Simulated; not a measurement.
# AlN (F-43m): Si_Al, q = +1, part 2 of 2

Aim: the structure, spin and electronic states of Si_Al in AlN (F-43m) with charge +1. The model is a cell of 54 host atoms with 1 Al taken out and 1 Si put in.

Plane-wave PAW DFT, r2SCAN; relaxation and single points of a defect supercell at fixed charge in a uniform background.

So far: Set-up; Geometry, r2SCAN.

## 3. Single point

Level of this step: plane-wave PAW DFT, r2SCAN; single point of a charged defect supercell on the structure relaxed with r2SCAN; PAW set soft_1.

The relaxed structure is kept and the sampling changed to a 2×2×2 shifted mesh. This run also reports how far each state near the gap is spread.

The sampling is now a 2×2×2 shifted mesh.

Contents of qp1.point/input.yaml:

```yaml
crystal:
  checkpoint: "../qp1.relax.run"
  host: checkpoint
total_charge: 1
basis:
  ecutwfc: 500
  xc_grid: 2
hamiltonian:
  xc: r2scan
  pseudopotentials: { kind: paw, paw: { folder: soft_1 } }
kpoints:
  mp_grid: { grid: [2, 2, 2], shift: [0.5, 0.5, 0.5] }
scf:
  occupations: { method: fermi_dirac, width: 0.01 }
  max_iter: 100
output:
  forces: true
  eigenvalues: true
  charged_corrections:
    epsilon: 4.64
    static_epsilon: 8.51
    defect_position: [0.333333, 0.666667, 0.666667]
  eigenstates: { localisation: true }
  populations: true
  band_densities: [{ bands: [v1, v1] }, { bands: [c1, c1] }]
  write_density: true
  write_potential: true
  volumetric_format: npy
  elf: true
checkpoint:
  read: "../qp1.relax.run"
  write: "../qp1.point.run"
  compress: false
  write_wavefunctions: false
  write_every: 100000
```

Started as:

```console
$ dft run input.yaml --threads 4 --pin off --max-ram 7536MiB --backend cpu --events-out ev --progress --plain --runs-dir out
```

Numbers of over 12 decimals in the logs are rounded to 6 here.

The program printed:

```text
[...]
crystal.checkpoint: the structure is that of <dir>, a `relax` run, at its step 5: its result, under r2scan at a charge of 1 e; 54 atoms read, 0 with a starting moment; crystal.structure_sha256 for this input is
[...]
Crystal: 54 atoms, lattice volume = 563.102 Å³
Basis set: ecut = 500 eV, 14331 PW (Γ), exchange–correlation on 144×144×144 points (8 copies of the dense FFT grid, shifted against one another)
Bands: 162, of which v1, the nominal top of the filled ones, is band 108 counted from 1 (107 counted from 0)
Symmetry: 1 space group operations
[...]
k-points: 4 of 8 (time reversal used)
[...]
SCF iter   7: F=-25175.092786 eV  HF=-25175.092786 eV  |F-HF|=2.43e-9  |Δ(HF+E_count)|=   5.83e-8  Δρ=1.18e-6  dr2=4.46e-9  dr2_τ=4.00e-10  ethr=4.63e-11  ⟨swp⟩=17.5  Hψ=4824  notcnv=0
SCF 1 converged in 7 iterations: F = -25175.092786 eV  dr2 = 4.46e-9
[...]
SCF converged after 7 iterations
Free energy (F): -25175.092786 eV
[...]
Internal energy: -25175.092786 eV  (E = F + TS)
E sigma→0 (E₀):  -25175.092786 eV
Fermi energy:    8.866308 eV
[...]
--- Forces (eV/Å), atoms counted from 1 ---
  atom   1  Al     0.04722963     0.03564073     0.03797300
  atom   2  N     -0.04372640    -0.03945556    -0.03619225
  [... 15 atoms left out ...]
  atom  18  N     -0.00816033    -0.07752853    -0.07886432
  [... 2 atoms left out ...]
  atom  21  Al     0.04773480     0.05221989     0.03075589
  [... 1 atom left out ...]
  atom  23  Al     0.02789658     0.05524968     0.02626683
  [... 6 atoms left out ...]
  atom  30  N     -0.07812433    -0.00678399    -0.06600833
  atom  31  Al     0.02526279     0.02739097     0.05818926
  [... 2 atoms left out ...]
  atom  34  N     -0.07172934    -0.07226129    -0.00865530
  atom  35  Si     0.03024284     0.03805980     0.03318188
  atom  36  N      0.02807378     0.02947493     0.03334440
  [... 14 atoms left out ...]
  atom  51  Al     0.04785651     0.03454356     0.03627561
  [... 1 atom left out ...]
  atom  53  Al     0.06131102     0.02890383     0.03075593
  [... 1 atom left out ...]
  max |Σ_I F_I| component: 1.34e-2 eV/Å
--- Charged-cell corrections in eV (Makov–Payne, q = +1.000 e, ε = 4.640 of the electrons, 8.510 with the ions) ---
[...]
E_corr1          = +0.542727  (monopole, q²α_M/2εL)
  F Makov-Payne    = n/a  (the rows are of the electrons' constant alone; dft place-levels tells what screens the charge)
[...]
--- Band table (eV) ---
[...]
[... further k-points left out ...]
--- Löwdin populations: 54 sites ---
  site symbol       q [e]
     0     Al      1.8783
     1      N      6.0411
  [... 15 atoms left out ...]
    17      N      5.9672
  [... 2 atoms left out ...]
    20     Al      1.8790
  [... 1 atom left out ...]
    22     Al      1.8792
  [... 6 atoms left out ...]
    29      N      5.9671
    30     Al      1.8791
  [... 2 atoms left out ...]
    33      N      5.9672
    34     Si      2.6286
    35      N      5.9675
  [... 14 atoms left out ...]
    50     Al      1.8790
  [... 1 atom left out ...]
    52     Al      1.8792
  [... 1 atom left out ...]
  spilling = 0.008043 (of n_electrons = 216.000000)
--- Band densities, each state counted as filled ---
  window                                       electrons  max residual (eV)  cut levels
  bands: [v1, v1]                               2.000000             3.0e-9           0
  bands: [c1, c1]                               2.000000             1.4e-4           1
```

Run time: 51 s. Hardware: 4 threads of Arm Neoverse V1, shared host; peak memory 2.5 GiB.

The column dr2 measures how far the density is from self-consistency, as an energy; F and HF (Harris–Foulkes) agree once it is small.

Under r2SCAN at a 2×2×2 shifted mesh the largest force component on this structure is 0.08 eV/Å.

From eigenstates.tsv, first k-point; energies on the run's zero. The participation number counts the atoms that a state is spread over, of 54; bands count from 0.

```csv
spin,band,energy (eV),occupation,participation,largest share on,share
both,102,6.368,2.00,25.1,N10,0.10
both,103,6.393,2.00,29.6,N22,0.05
both,104,6.466,2.00,32.0,N38,0.06
both,105,6.467,2.00,32.0,N38,0.06
both,106,6.698,2.00,28.6,N40,0.06
both,107,6.700,2.00,28.7,N2,0.06
both,108,11.788,0.00,49.5,Si35,0.03
both,109,11.789,0.00,49.5,Si35,0.03
both,110,11.813,0.00,49.0,Si35,0.04
both,111,11.960,0.00,51.8,N36,0.03
both,112,12.564,0.00,48.4,Si35,0.03
```

Under r2SCAN at the first k-point of a 2×2×2 shifted mesh, the highest filled state is spread over 29 of 54 atoms, and the lowest empty one, 5.09 eV above it, is spread over 49 of 54 atoms.

Valence electrons by atom (Löwdin), nearest atoms first, with the excess over far atoms of the same element, which can also hold differences between inequivalent host sites (the log counts sites from 0):

```csv
atom,distance from the centre (Å),electrons,excess
Si35,0.00,2.629,-
N34,1.78,5.967,-0.070
N36,1.78,5.967,-0.070
N30,1.78,5.967,-0.070
N18,1.78,5.967,-0.070
Al53,3.09,1.879,-0.001
Al23,3.09,1.879,-0.001
Al51,3.09,1.879,-0.001
```

Smooth density of the highest filled band in the ac plane at fractional y = 0.667, through the centre, with atoms of Al and Si within 0.45 Å of it.

Ten steps, logarithmic in the rise over the least value, from '0' (0.01 × 1e-2 Å⁻³) to '9' (2.69 × 1e-2 Å⁻³), each cell a mean:
```
00123442000134431011123320
22211111121111112343211101
34431001244310002566531001
35654101345542002478753101
25776311246764201368985310
12577521125776410137987520
00245531002576530014687630
00023331001355430002456530
00111110001233320001233320
34321000122211102343321112
56643100134331002466532013
57875310135653102478864213
47998631025776311368986412
25899752003677520147998631
02588863001466530014788641
01356653000134420002466641
01234432001111110001234421
33322111233210001333221112
56643101345432002455531013
57875311356764201467763113
47998631247987521358986312
25899752125899741136997521
02588863002688752013677630
00356653001356652001355530
```
Columns run along a (9.3 Å), rows up along c (9.3 Å). Atoms in or near the plane, at fractional coordinates: Al at (0.00, 0.00), Al at (0.00, 0.33), Al at (0.00, 0.67), Al at (0.33, 0.00), Al at (0.33, 0.33), Si at (0.33, 0.67), Al at (0.67, 0.00), Al at (0.67, 0.33), Al at (0.67, 0.67).

Smooth density of the lowest empty band in the ac plane at fractional y = 0.667, through the centre, with atoms of Al and Si within 0.45 Å of it.

Ten steps, logarithmic in the rise over the least value, from '0' (0.02 × 1e-2 Å⁻³) to '9' (1.10 × 1e-2 Å⁻³), each cell a mean:
```
33788887416899887426889997
74688998746899998746899999
86578999865899999865789999
87568999875789999865679999
87667899976678999876567999
76666789975666788766656788
54566667865665555544565555
02567777657887653025677752
23677899868999886326888886
64678899877999998646889998
75578888876899998755789998
86567888775678998765678998
76556777766666788765567898
75555566655665567655655788
44566544335677644445665555
04678775116888874126777762
24788888526899998526888886
64789999756899999746899998
75689999865789999865789998
76568898875678999875678998
76566788866667898866667888
76665677765655678755655677
44566544434665444434566544
03677764015777763025778762
```
Columns run along a (9.3 Å), rows up along c (9.3 Å). Atoms in or near the plane, at fractional coordinates: Al at (0.00, 0.00), Al at (0.00, 0.33), Al at (0.00, 0.67), Al at (0.33, 0.00), Al at (0.33, 0.33), Si at (0.33, 0.67), Al at (0.67, 0.00), Al at (0.67, 0.33), Al at (0.67, 0.67).

Valence density in the ac plane at fractional y = 0.667, through the centre, with atoms of Al and Si within 0.45 Å of it. It is the smooth field of the valence electrons, not physical close to the nuclei.

Values in e/Å³, 13 rows by 16 columns, each cell a mean:
```
0.1 0.1 0.2 0.1 0.1 0.1 0.1 0.2 0.1 0.1 0.1 0.1 0.2 0.1 0.1 0.1
0.3 0.5 0.3 0.1 0.1 0.3 0.5 0.3 0.1 0.1 0.2 0.5 0.4 0.2 0.1 0.1
0.4 1.1 1.1 0.4 0.2 0.5 1.1 1.1 0.4 0.1 0.2 0.7 1.2 0.7 0.2 0.1
0.2 0.7 1.0 0.8 0.3 0.3 0.8 1.0 0.6 0.2 0.1 0.3 0.8 0.8 0.4 0.1
0.1 0.2 0.3 0.3 0.3 0.2 0.3 0.3 0.3 0.2 0.1 0.1 0.2 0.2 0.2 0.1
0.3 0.3 0.2 0.1 0.2 0.4 0.6 0.3 0.1 0.1 0.2 0.3 0.3 0.1 0.1 0.2
0.5 1.0 0.6 0.2 0.1 0.4 1.1 1.0 0.3 0.1 0.2 0.7 1.0 0.4 0.2 0.2
0.3 0.9 1.0 0.5 0.2 0.2 0.7 1.1 0.6 0.2 0.2 0.5 1.1 0.9 0.3 0.1
0.1 0.3 0.4 0.3 0.1 0.1 0.2 0.3 0.3 0.2 0.1 0.1 0.3 0.4 0.3 0.1
0.2 0.2 0.1 0.1 0.1 0.2 0.2 0.2 0.1 0.1 0.2 0.2 0.2 0.1 0.1 0.1
0.5 0.7 0.4 0.1 0.1 0.3 0.7 0.6 0.2 0.1 0.2 0.6 0.7 0.3 0.1 0.2
0.4 1.1 1.0 0.4 0.2 0.3 0.9 1.2 0.6 0.2 0.2 0.6 1.2 0.8 0.3 0.1
0.1 0.4 0.6 0.4 0.1 0.1 0.3 0.6 0.5 0.2 0.1 0.2 0.5 0.6 0.3 0.1
```
Columns run along a (9.3 Å), rows up along c (9.3 Å). Atoms in or near the plane, at fractional coordinates: Al at (0.00, 0.00), Al at (0.00, 0.33), Al at (0.00, 0.67), Al at (0.33, 0.00), Al at (0.33, 0.33), Si at (0.33, 0.67), Al at (0.67, 0.00), Al at (0.67, 0.33), Al at (0.67, 0.67).

From the caveats of place-levels on the r2SCAN run of this state at a 2×2×2 shifted mesh, each cut to its opening words:

- charge +1: how wide its charge is, is not read beside other atoms or cores, and a band state would take no correction
- charge +1: its alignment with the host at atomic sites is doubtful: the mean over the far sites moves by -0.1562 eV from their farther parts to their nearer, more than [...]

## 4. Results

* charge: +1
* total moment: none, the run has no spin polarisation
* energy gained in the first finished relaxation of this state as set up: 1.89 eV, from the randomly displaced start
* largest displacement from the ideal sites: 0.11 Å
* neighbours of Si35: N 1.78, N 1.78, N 1.78, N 1.78, Al 3.09, Al 3.09, Al 3.09, Al 3.09, Al 3.09, Al 3.10, Al 3.10, Al 3.10, Al 3.10, Al 3.10 Å
* move of Si35 off its site: 0.00 Å
* highest filled state at the first k-point: spread over 29 of 54 atoms
* lowest empty state at the first k-point: 5.09 eV above it, spread over 49 of 54 atoms

What this shows: At charge +1 the cell relaxes by 1.89 eV from its start (a figure that depends in part on that start) in its first finished relaxation; after the last one (r2SCAN) atoms stand up to 0.11 Å from the ideal sites; at the first k-point the highest filled state is spread over 29 of 54 atoms and the lowest empty one lies 5.09 eV above it. place-levels (r2SCAN) holds charge +1 at 0 μB, and puts (+1/0) at 4.37 eV above the valence top, with a gap of 3.92 eV. The energy fell by 1.891 eV from the randomly displaced start; against the sites as typed, N18 ends farthest off, by 0.11 Å, once the mean shift is taken out. Against a neutral run at the same places, place-levels reads the difference in charge as wide (2.97 Å where it is widest against the cell, wide from 1.31 Å); the carrier so read can be that of either run. Limits: r2SCAN makes the gap too small and tends to spread out bound carriers.

[Logs are printed without paths, hosts, clocks, repeated set-up lines and the standing remarks that a program may print on its own settings, such as how far it seeks lower states.]

[Hosts, paths, dates, database ids (printed as entryN), source tags and the programs' standing remarks are cut or masked in the printed files.]

[A defect's name tells the site on which it was built; relaxed atoms can leave that site.]

[For some hosts the program warned that the k-mesh of the response run may be too coarse for force constants and the static dielectric constant; such warnings are not shown here.]
